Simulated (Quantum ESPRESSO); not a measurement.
# Band extrema and thermoelectric coefficients of MgO, part 4 of 5

How do electrons and holes move in MgO? Find the band edges, their curvature and the transport coefficients against doping.

Quantum ESPRESSO 7.5; DFT PBEsol, scalar-relativistic, plane waves, PseudoDojo stringent norm-conserving pseudopotentials.

So far, gap on the ground-state mesh (eV): step 2 (a first look on a coarse mesh) 2.93; step 3 (relaxation) 3.15. The relaxed cell has a = 2.909, c = 2.657 Å (conventional setting).

## Step 5: Band mesh and path

Transport needs the bands over the whole zone. They are solved at fixed density on 18×18×16 points, with empty bands.

The input, nscf.in:

```
&control
  verbosity = 'high'
   calculation = 'nscf'
   prefix = 'x'
   outdir = './tmp'
   pseudo_dir = './pseudo'
/
&system
  nbnd = 16
   ibrav = 0
   nat = 2
   ntyp = 2
   ecutwfc = 92.0
   occupations = 'fixed'
/
&electrons
  diago_full_acc = .true.
  diago_thr_init = 1.0d-9
   conv_thr = 1.0d-12
   mixing_beta = 0.7
   electron_maxstep = 100
/
ATOMIC_SPECIES
 Mg     24.3050  Mg.upf
 O      15.9990  O.upf
CELL_PARAMETERS angstrom
     2.909391912    0.000000000    0.000000000
    -1.454695956    2.519607305    0.000000000
     0.000000000    0.000000000    2.657496193
ATOMIC_POSITIONS crystal
 Mg     0.000000000   0.000000000   0.000000000
 O      0.333333333   0.666666667   0.500000000
K_POINTS automatic
 18 18 16 0 0 0
```

Command:

```console
$ OMP_NUM_THREADS=1 mpirun -n 4 pw.x -nk 4 -in nscf.in > nscf.out
```

The program printed:

```text
[banner, memory and clock lines left out]
Program PWSCF v.7.5

     Atomic positions and unit cell read from directory:
     ./tmp/x.save/

     Message from routine setup:
     using ibrav=0 with symmetry is DISCOURAGED, use correct ibrav instead

     G-vector sticks info

     bravais-lattice index     =            0
     lattice parameter (alat)  =       5.4980  a.u.
     unit-cell volume          =     131.4632 (a.u.)^3
     number of atoms/cell      =            2
     number of atomic types    =            2
     number of electrons       =        16.00
     number of Kohn-Sham states=           16
     kinetic-energy cutoff     =      92.0000  Ry
     charge density cutoff     =     368.0000  Ry
     Exchange-correlation= PBESOL
                           (   1   4  10   8   0   0   0)

     celldm(1)=   5.497954  celldm(2)=   0.000000  celldm(3)=   0.000000
     celldm(4)=   0.000000  celldm(5)=   0.000000  celldm(6)=   0.000000

     crystal axes: (cart. coord. in units of alat)
               a(1) = (   1.000000   0.000000   0.000000 )
               a(2) = (  -0.500000   0.866025   0.000000 )
               a(3) = (   0.000000   0.000000   0.913420 )

     reciprocal axes: (cart. coord. in units 2 pi/alat)
               b(1) = (  1.000000  0.577350 -0.000000 )
               b(2) = (  0.000000  1.154701  0.000000 )
               b(3) = (  0.000000 -0.000000  1.094787 )

     PseudoPot. # 1 for Mg read from file:
     ./pseudo/Mg.upf
     Pseudo is Norm-conserving, Zval = 10.0
     Using radial grid of 1510 points,  4 beta functions with:
                l(1) =   0
                l(2) =   0
                l(3) =   1
                l(4) =   1

     PseudoPot. # 2 for O  read from file:
     ./pseudo/O.upf
     Pseudo is Norm-conserving + core correction, Zval =  6.0
     Using radial grid of  936 points,  5 beta functions with:
                l(1) =   0
                l(2) =   0
                l(3) =   1
                l(4) =   1
                l(5) =   2

     atomic species   valence    mass     pseudopotential
     Mg               10.00    24.30500     Mg( 1.00)
     O                 6.00    15.99900     O ( 1.00)

     12 Sym. Ops. (no inversion) found

   Cartesian axes

     site n.     atom                  positions (alat units)
         1        Mg     tau(   1) = (   0.0000000   0.0000000   0.0000000  )
         2        O      tau(   2) = (  -0.0000000   0.5773503   0.4567099  )

   Crystallographic axes

     site n.     atom                  positions (cryst. coord.)
         1        Mg     tau(   1) = (  0.0000000  0.0000000  0.0000000  )
         2        O      tau(   2) = (  0.3333333  0.6666667  0.5000000  )

     number of k points=   333
                       cart. coord. in units 2pi/alat
        k(    1) = (   0.0000000   0.0000000   0.0000000), wk =   0.0003858
        k(    2) = (   0.0000000   0.0000000   0.0684242), wk =   0.0007716
        k(    3) = (   0.0000000   0.0000000   0.1368484), wk =   0.0007716
        k(    4) = (   0.0000000   0.0000000   0.2052725), wk =   0.0007716
        k(    5) = (   0.0000000   0.0000000   0.2736967), wk =   0.0007716
        k(    6) = (   0.0000000   0.0000000   0.3421209), wk =   0.0007716
        [...]

                       cryst. coord.
        k(    1) = (   0.0000000   0.0000000   0.0000000), wk =   0.0003858
        k(    2) = (   0.0000000   0.0000000   0.0625000), wk =   0.0007716
        k(    3) = (   0.0000000   0.0000000   0.1250000), wk =   0.0007716
        k(    4) = (   0.0000000   0.0000000   0.1875000), wk =   0.0007716
        k(    5) = (   0.0000000   0.0000000   0.2500000), wk =   0.0007716
        k(    6) = (   0.0000000   0.0000000   0.3125000), wk =   0.0007716
        [...]

     Dense  grid:    15607 G-vectors     FFT dimensions: (  36,  36,  32)

     Dynamical RAM for                 wfc:       0.48 MB

     Dynamical RAM for     wfc (w. buffer):       0.48 MB

     Dynamical RAM for           str. fact:       0.48 MB

     Dynamical RAM for           local pot:       0.00 MB

     Dynamical RAM for          nlocal pot:       0.63 MB

     Dynamical RAM for                qrad:       2.20 MB

     Dynamical RAM for          rho,v,vnew:       1.66 MB

     Dynamical RAM for           G-vectors:       1.01 MB

     Dynamical RAM for          h,s,v(r/c):       0.05 MB

     Dynamical RAM for          <psi|beta>:       0.01 MB

     Dynamical RAM for                 psi:       0.96 MB

     Dynamical RAM for                hpsi:       0.96 MB

     Dynamical RAM for      wfcinit/wfcrot:       0.96 MB

     The potential is recalculated from file :
     ./tmp/x.save/charge-density

     Starting wfcs are    9 randomized atomic wfcs +    7 random wfcs

     Band Structure Calculation
     Davidson diagonalization with overlap

     Computing kpt #:     1  of    84 on this pool

     Computing kpt #:     2  of    84 on this pool

     Computing kpt #:     3  of    84 on this pool

     Computing kpt #:     4  of    84 on this pool

     Computing kpt #:     5  of    84 on this pool

     Computing kpt #:     6  of    84 on this pool

     Computing kpt #:     7  of    84 on this pool

     Computing kpt #:     8  of    84 on this pool

     Computing kpt #:     9  of    84 on this pool

     Computing kpt #:    10  of    84 on this pool

     Computing kpt #:    11  of    84 on this pool

     Computing kpt #:    12  of    84 on this pool

     Computing kpt #:    13  of    84 on this pool

     Computing kpt #:    14  of    84 on this pool

     Computing kpt #:    15  of    84 on this pool

     Computing kpt #:    16  of    84 on this pool

[...]
Computing kpt #:    77  of    84 on this pool

     Computing kpt #:    78  of    84 on this pool

     Computing kpt #:    79  of    84 on this pool

     Computing kpt #:    80  of    84 on this pool

     Computing kpt #:    81  of    84 on this pool

     Computing kpt #:    82  of    84 on this pool

     Computing kpt #:    83  of    84 on this pool

     Computing kpt #:    84  of    84 on this pool

     ethr =  1.00E-09,  avg # of iterations = 21.1

     End of band structure calculation

          k = 0.0000 0.0000 0.0000 (  1977 PWs)   bands (ev):

   -64.8389 -31.7905 -31.7905 -31.7253  -9.3973   7.4592   7.4592   7.6483
    11.2184  19.9774  23.8268  23.8268  28.0799  29.2428  31.0132  31.0132

          k = 0.0000 0.0000 0.0684 (  2007 PWs)   bands (ev):

   -64.8384 -31.7901 -31.7901 -31.7304  -9.3591   7.3148   7.4778   7.4778
    11.4782  20.0291  23.8786  23.8786  28.1881  29.2527  30.7572  30.7572

          k = 0.0000 0.0000 0.1368 (  2013 PWs)   bands (ev):

   -64.8370 -31.7888 -31.7888 -31.7446  -9.2480   6.5305   7.5311   7.5311
    12.0683  20.1191  24.0329  24.0329  28.4889  29.3729  30.1044  30.1044

          k = 0.0000 0.0000 0.2053 (  1989 PWs)   bands (ev):

   -64.8350 -31.7868 -31.7868 -31.7659  -9.0749   5.5844   7.6123   7.6123
    12.7702  20.0961  24.2855  24.2855  28.8758  29.2719  29.2719  29.8546

     [... levels at further points cut ...]
          k = 0.3333 0.5774-0.5474 (  1974 PWs)   bands (ev):

   -64.8177 -31.8338 -31.8304 -31.8257  -7.3684   4.4494   5.4964   5.4976
    14.3638  18.8003  21.7037  22.9080  25.0663  28.9433  34.4932  36.9234

     highest occupied, lowest unoccupied level (ev):     8.0660   11.2184

     XML data file, pseudopotentials, collected wavefunctions
```

The job ended after 18 s (4 MPI ranks of Arm Neoverse V1, shared host; peak memory 0.08 GiB).

Numbers from this step:

| Quantity | Value |
| --- | --- |
| gap on the band mesh | 3.152 eV |

## Step 6: Bands along a path

Eigenvalues along a path through the zone show the dispersion between the points of the mesh.

A path through the symmetry points, for the eye.

bands.in, as its differences from nscf.in of step 5:

```diff
@@ -2,3 +2,3 @@
   verbosity = 'high'
-   calculation = 'nscf'
+   calculation = 'bands'
    prefix = 'x'
@@ -32,3 +32,12 @@
  O      0.333333333   0.666666667   0.500000000
-K_POINTS automatic
- 18 18 16 0 0 0
+K_POINTS crystal
+ 75
+   0.000000000  0.000000000  0.000000000 1
+   0.062500000  0.000000000  0.000000000 1
+   0.125000000  0.000000000  0.000000000 1
+   0.187500000  0.000000000  0.000000000 1
+   0.250000000  0.000000000  0.000000000 1
+   0.312500000  0.000000000  0.000000000 1
+   0.375000000  0.000000000  0.000000000 1
+   0.437500000  0.000000000  0.000000000 1
+      [... 67 more points cut here ...]
```

Command:

```console
$ OMP_NUM_THREADS=1 mpirun -n 4 pw.x -nk 4 -in bands.in > bands.out
```

The program printed:

```text
[banner, memory and clock lines left out]
Program PWSCF v.7.5

     Atomic positions and unit cell read from directory:
     ./tmp/x.save/

     Message from routine setup:
     using ibrav=0 with symmetry is DISCOURAGED, use correct ibrav instead

     G-vector sticks info

     bravais-lattice index     =            0
     lattice parameter (alat)  =       5.4980  a.u.
     unit-cell volume          =     131.4632 (a.u.)^3
     number of atoms/cell      =            2
     number of atomic types    =            2
     number of electrons       =        16.00
     number of Kohn-Sham states=           16
     kinetic-energy cutoff     =      92.0000  Ry
     charge density cutoff     =     368.0000  Ry
     Exchange-correlation= PBESOL
                           (   1   4  10   8   0   0   0)

     celldm(1)=   5.497954  celldm(2)=   0.000000  celldm(3)=   0.000000
     celldm(4)=   0.000000  celldm(5)=   0.000000  celldm(6)=   0.000000

     crystal axes: (cart. coord. in units of alat)
               a(1) = (   1.000000   0.000000   0.000000 )
               a(2) = (  -0.500000   0.866025   0.000000 )
               a(3) = (   0.000000   0.000000   0.913420 )

     reciprocal axes: (cart. coord. in units 2 pi/alat)
               b(1) = (  1.000000  0.577350 -0.000000 )
               b(2) = (  0.000000  1.154701  0.000000 )
               b(3) = (  0.000000 -0.000000  1.094787 )

     PseudoPot. # 1 for Mg read from file:
     ./pseudo/Mg.upf
     Pseudo is Norm-conserving, Zval = 10.0
     Using radial grid of 1510 points,  4 beta functions with:
                l(1) =   0
                l(2) =   0
                l(3) =   1
                l(4) =   1

     PseudoPot. # 2 for O  read from file:
     ./pseudo/O.upf
     Pseudo is Norm-conserving + core correction, Zval =  6.0
     Using radial grid of  936 points,  5 beta functions with:
                l(1) =   0
                l(2) =   0
                l(3) =   1
                l(4) =   1
                l(5) =   2

     atomic species   valence    mass     pseudopotential
     Mg               10.00    24.30500     Mg( 1.00)
     O                 6.00    15.99900     O ( 1.00)

     12 Sym. Ops. (no inversion) found

   Cartesian axes

     site n.     atom                  positions (alat units)
         1        Mg     tau(   1) = (   0.0000000   0.0000000   0.0000000  )
         2        O      tau(   2) = (  -0.0000000   0.5773503   0.4567099  )

   Crystallographic axes

     site n.     atom                  positions (cryst. coord.)
         1        Mg     tau(   1) = (  0.0000000  0.0000000  0.0000000  )
         2        O      tau(   2) = (  0.3333333  0.6666667  0.5000000  )

     number of k points=    75
                       cart. coord. in units 2pi/alat
        k(    1) = (   0.0000000   0.0000000   0.0000000), wk =   0.0266667
        k(    2) = (   0.0625000   0.0360844   0.0000000), wk =   0.0266667
        k(    3) = (   0.1250000   0.0721688   0.0000000), wk =   0.0266667
        k(    4) = (   0.1875000   0.1082532   0.0000000), wk =   0.0266667
        k(    5) = (   0.2500000   0.1443376   0.0000000), wk =   0.0266667
        k(    6) = (   0.3125000   0.1804220   0.0000000), wk =   0.0266667
        [...]

                       cryst. coord.
        k(    1) = (   0.0000000   0.0000000   0.0000000), wk =   0.0266667
        k(    2) = (   0.0625000   0.0000000   0.0000000), wk =   0.0266667
        k(    3) = (   0.1250000   0.0000000   0.0000000), wk =   0.0266667
        k(    4) = (   0.1875000   0.0000000   0.0000000), wk =   0.0266667
        k(    5) = (   0.2500000   0.0000000   0.0000000), wk =   0.0266667
        k(    6) = (   0.3125000   0.0000000   0.0000000), wk =   0.0266667
        [...]

     Dense  grid:    15607 G-vectors     FFT dimensions: (  36,  36,  32)

     Dynamical RAM for                 wfc:       0.48 MB

     Dynamical RAM for     wfc (w. buffer):       0.48 MB

     Dynamical RAM for           str. fact:       0.48 MB

     Dynamical RAM for           local pot:       0.00 MB

     Dynamical RAM for          nlocal pot:       0.63 MB

     Dynamical RAM for                qrad:       2.20 MB

     Dynamical RAM for          rho,v,vnew:       1.66 MB

     Dynamical RAM for           G-vectors:       1.01 MB

     Dynamical RAM for          h,s,v(r/c):       0.05 MB

     Dynamical RAM for          <psi|beta>:       0.01 MB

     Dynamical RAM for                 psi:       0.96 MB

     Dynamical RAM for                hpsi:       0.96 MB

     Dynamical RAM for      wfcinit/wfcrot:       0.96 MB

     The potential is recalculated from file :
     ./tmp/x.save/charge-density

     Starting wfcs are    9 randomized atomic wfcs +    7 random wfcs

     Band Structure Calculation
     Davidson diagonalization with overlap

     Computing kpt #:     1  of    19 on this pool

     Computing kpt #:     2  of    19 on this pool

     Computing kpt #:     3  of    19 on this pool

     Computing kpt #:     4  of    19 on this pool

     Computing kpt #:     5  of    19 on this pool

     Computing kpt #:     6  of    19 on this pool

     Computing kpt #:     7  of    19 on this pool

     Computing kpt #:     8  of    19 on this pool

     Computing kpt #:     9  of    19 on this pool

     Computing kpt #:    10  of    19 on this pool

     Computing kpt #:    11  of    19 on this pool

     Computing kpt #:    12  of    19 on this pool

     Computing kpt #:    13  of    19 on this pool

     Computing kpt #:    14  of    19 on this pool

     Computing kpt #:    15  of    19 on this pool

     Computing kpt #:    16  of    19 on this pool

     Computing kpt #:    17  of    19 on this pool

     Computing kpt #:    18  of    19 on this pool

     Computing kpt #:    19  of    19 on this pool

     ethr =  1.00E-09,  avg # of iterations = 19.7

     End of band structure calculation

          k = 0.0000 0.0000 0.0000 (  1977 PWs)   bands (ev):

   -64.8389 -31.7905 -31.7905 -31.7253  -9.3973   7.4592   7.4592   7.6483
    11.2184  19.9774  23.8268  23.8268  28.0799  29.2428  31.0132  31.0132

          k = 0.0625 0.0361 0.0000 (  1991 PWs)   bands (ev):

   -64.8386 -31.7936 -31.7912 -31.7250  -9.3594   7.1665   7.4281   7.6615
    11.4924  20.0032  23.3237  23.9349  28.7251  29.1705  31.0134  31.0748

          k = 0.1250 0.0722 0.0000 (  1993 PWs)   bands (ev):

   -64.8377 -31.8024 -31.7932 -31.7240  -9.2494   6.4780   7.3410   7.6992
    12.1262  19.9902  22.4873  24.2383  28.9602  29.5198  31.2751  31.6021

          k = 0.1875 0.1083 0.0000 (  1981 PWs)   bands (ev):

   -64.8364 -31.8156 -31.7962 -31.7225  -9.0791   5.6520   7.2145   7.7566
    12.8653  19.7122  22.0262  24.6767  28.6341  29.4391  31.6592  33.3585

     [... levels at further points cut ...]
          k = 0.3333 0.5774 0.0000 (  1968 PWs)   bands (ev):

   -64.8298 -31.8502 -31.8421 -31.7149  -8.1068   4.2588   4.2707   8.0660
    16.5778  19.6269  19.8073  27.7421  28.1131  29.5552  29.5651  31.5834

     XML data file, pseudopotentials, collected wavefunctions
```

Wall time 4.6 s (4 MPI ranks); peak memory 0.08 GiB.

Electronic bands along the path, in eV, zero at the Fermi or highest occupied level of the dense run; v1 is the highest filled band, c1 the lowest empty one:

| point | v3 | v2 | v1 | c1 |
| --- | --- | --- | --- | --- |
| Γ | -0.61 | -0.61 | -0.42 | 3.15 |
| halfway | -3.23 | -0.99 | -0.24 | 5.50 |
| M | -5.04 | -1.34 | -0.05 | 6.64 |
| halfway | -4.71 | -2.33 | -0.03 | 7.63 |
| K | -3.81 | -3.79 | 0.00 | 8.51 |
| halfway | -3.51 | -1.44 | -0.19 | 6.11 |
| Γ | -0.61 | -0.61 | -0.42 | 3.15 |
| halfway | -3.43 | -0.36 | -0.36 | 5.45 |
| A | -5.52 | -0.09 | -0.09 | 8.43 |
| halfway | -4.76 | -1.96 | -0.48 | 7.49 |
| L | -3.83 | -3.47 | -0.85 | 5.80 |
| halfway | -3.73 | -3.23 | -1.50 | 6.04 |
| H | -3.62 | -2.57 | -2.57 | 6.30 |
| halfway | -4.55 | -2.19 | -0.81 | 7.19 |
| A | -5.52 | -0.09 | -0.09 | 8.43 |
| jump to L | -3.83 | -3.47 | -0.85 | 5.80 |
| halfway | -4.35 | -2.15 | -1.10 | 6.99 |
| M | -5.04 | -1.34 | -0.05 | 6.64 |
| jump to H | -3.62 | -2.57 | -2.57 | 6.30 |
| halfway | -3.26 | -3.23 | -1.99 | 7.61 |
| K | -3.81 | -3.79 | 0.00 | 8.51 |

The electronic bands as a text plot (rows in eV):

```
    8.4 |         +++            ++++             +++          ++
    7.8 |        +   +                           +           ++
    7.2 |       +     +         +    +          +      ++
    6.6 |     ++                              ++      +  ++++
    6.0 |    +         +       +      ++++++++       +
    5.4 |   +           +     +
    4.8 |  +                 +
    4.3 | +              +
    3.7 |+                + +
    3.1 |                  +
    2.5 |
    1.9 |
    1.3 |
    0.7 |
    0.1 |    **********         ***                **     *     *
   -0.5 |****          *********  *****          ***     *     *
   -1.1 |* *****        ***         *  ***     ** *  ******   *
   -1.7 | *     *     ** *           *    *   *  *      *
   -2.3 |  *     *           *             * *  *      *     *
   -2.9 |         *  *  *             *    *****      *    **
   -3.4 |   *       *  *      *        *******       *     *****
   -4.0 |    *    *****        *      ****    **     **         *
   -4.6 |     *  *                   *          **     **
   -5.2 |      **               *****             ***    **
         Γ     M   K       Γ     A      L   H      A|L   M|H    K
```

On this path the gap is indirect, 3.15 eV, with the valence top at K and the conduction bottom at Γ. The least direct gap is 3.57 eV.

(Continued in part 5 of 5.)

[Launcher and loader lines and one remark on files are left out of these logs.]

[Logs are printed without paths, hosts, clocks, repeated set-up lines and the standing remarks that a program may print on its own settings, such as how far it seeks lower states.]

[Hosts, paths, dates, database ids (printed as entryN), source tags and the programs' standing remarks are cut or masked in the printed files.]
